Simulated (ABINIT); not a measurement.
Two runs on PtSeS (P3m1).

```
Pt Se S
1.0
     3.68248    0.00000    0.00000
    -1.84124    3.18912    0.00000
     0.00000    0.00000    5.42638
Pt Se S
1 1 1
Direct
  0.33333 0.66667 0.00807
  0.00000 0.00000 0.76167
  0.66667 0.33333 0.23026
```

The cell and positions are those that the Materials Project relaxed with its own functionals (PBE, PBE+U or r2SCAN), kept fixed. Spin-orbit coupling is left out unless a run names it.

The first (ABINIT, G0W0 on LDA, norm-conserving files, 3×3×2 mesh, 66 bands, screening to 106.1 eV, Godby-Needs plasmon pole) moved the gap on the mesh from 0.39 eV to 1.16 eV.

Question: What gap does the second give (ABINIT, evGW on LDA, norm-conserving files, 3×3×2 mesh, 66 bands, screening to 106.1 eV, Godby-Needs plasmon pole, carried to self-consistency)?

1.33 eV, that is +0.16 eV from the first. Updating W too weakens the screening and widens the gap further.

The 3×3×2 mesh is coarse for this cell, which bears on the long-range parts of exchange and screening.

In the updated screening the q = 0 part is built from Kohn-Sham bands under a rigid shift, the other q from the quasiparticle levels.

Measured cost of this study's runs, whether or not they are used above (ABINIT, LDA, PtSeS, 3 atoms, cutoff 48 Ha), all on 4 MPI ranks of Intel Xeon Platinum 8259CL at 2.50GHz (Skylake/Cascade Lake), shared host:

| run | k-mesh | bands | screening cutoff | frequencies | runs | wall time |
| --- | --- | --- | --- | --- | --- | --- |
| SCF | 6×6×4 | – | – | – | 1 | 1.7 min |
| states at fixed density | 3×3×2 | 72 | – | – | 1 | 45 s |
| screening | 3×3×2 | 66 | 3.9 Ha | plasmon pole | 1 | 21 s |
| G0W0 self-energy | 3×3×2 | 66 | 3.9 Ha | plasmon pole | 1 | 7.7 s |
| screening, one cycle | 3×3×2 | 66 | 3.9 Ha | plasmon pole | 4 | 12 to 13 s each |
| evGW self-energy, one cycle | 3×3×2 | 66 | 3.9 Ha | plasmon pole | 2 | 37 s each |

Each time is that of one step. Some steps read the files of earlier runs, which need not all be listed here.

[Paths, hosts, dates, memory and timing lines, banners, echoed tables and standing remarks are left out of the program output.]

[Logs are printed without paths, hosts, clocks, repeated set-up lines and the standing remarks that a program may print on its own settings, such as how far it seeks lower states.]

[Runs of the session that timed out or met a known fault of the program may be left out.]

[Hosts, paths, dates, database ids (printed as entryN), source tags and the programs' standing remarks are cut or masked in the printed files.]

[G0W0 gaps are taken among the corrected bands and points alone; a level outside them can change the order at an edge.]

[Where the unnamed code stands beside ABINIT at settings called matched, ABINIT's density can come from a denser mesh and the files from another edition; pairs whose starting gaps differed by over 0.03 eV were left out, so agreement reads better than it is.]
